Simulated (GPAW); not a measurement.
Consider BaS (Fm-3m).

```xyz
2
Lattice="0.0000 3.1938 3.1938 3.1938 0.0000 3.1938 3.1938 3.1938 0.0000" Properties=species:S:1:pos:R:3 pbc="T T T"
Ba    0.0000    0.0000    0.0000
S     3.1938    3.1938    3.1938
```

Absorber: atom 2, with 6 Ba at 3.19 Å (octahedral, site symmetry m-3m). Method: GPAW, PBE, full core hole (charged cell), 8-atom cell with 6.4 Å between holes, 4×4×4 k points, dipole transitions, Gaussian full width 0.9 eV up to 4 eV, rising linearly to 3.5 eV at 25 eV.

Predict the near-edge structure at the S K edge.

Main maxima up to 24 eV above the zero (height): 3.2 eV (2.16), 5.3 eV (1.69), 11.3 eV (1.18), 15.6 eV (1.17) and 20.8 eV (1.22). A K edge sees empty p states on the absorber. The total-energy difference plus the lowest empty eigenvalue puts the zero at 2482.45 eV. One term is added: -16.94 eV, since the hole is spin-paired here and a spin-polarised one costs that much less in the free atom (computed apart). The photon energy is then 2465.51 eV. The functional and the charged cell's background leave an error of a few eV in such absolute values.

The S K spectrum (energy from the lowest empty level; intensity scaled to a mean of 1 over the first 20 eV):

```tsv
E (eV)	intensity
-2.0	0.00
-1.0	0.00
0.0	0.02
1.0	0.29
2.0	0.98
3.0	2.08
4.0	1.12
5.0	1.52
6.0	1.24
7.0	0.80
8.0	0.65
9.0	0.74
10.0	0.85
11.0	1.16
12.0	1.06
13.0	0.85
14.0	0.95
15.0	1.14
16.0	1.16
17.0	1.02
18.0	0.85
19.0	0.91
20.0	1.13
21.0	1.22
22.0	1.06
23.0	0.85
24.0	0.71
25.0	0.69
26.0	0.80
27.0	0.95
28.0	1.01
29.0	0.96
30.0	0.92
```

The holes are only 6.4 Å apart, so the shape is probably not converged with cell size; no larger cell was run here. The mesh is coarse (0.25 Å⁻¹ between points), so small maxima may be mesh ripples. Lifetime broadening is put in by hand, and intensities beyond about 20 eV depend on it and on the partial waves. The structure is a published determination, not relaxed.

What the underlying runs cost (GPAW, PBE, BaS, cutoff 430 eV), all on 2 MPI ranks of Arm Neoverse V1, shared host:

| run | atoms | k-mesh | spectrum's k-mesh | empty bands | core hole | wall time |
| --- | --- | --- | --- | --- | --- | --- |
| SCF | 2 | 7×7×7 | – | – | – | 7.9 s |
| core-level spectrum | 8 | 3×3×3 | 4×4×4 | 158 | FCH | 2.6 min |

[Banner, clock and machine lines of the logs are left out without a mark of their own.]

[Logs are printed without paths, hosts, clocks, repeated set-up lines and the standing remarks that a program may print on its own settings, such as how far it seeks lower states.]

[Hosts, paths, dates, database ids (printed as entryN), source tags and the programs' standing remarks are cut or masked in the printed files.]

[Lists of maxima count a maximum above −3 eV only where it reaches 4 % of the highest in the window and stands out from its surroundings by 2 % of it (1.5 % where it reaches 55 %); shoulders and weaker maxima are passed over, and of the rest the first, up to two pre-edge ones and the few strongest are named.]
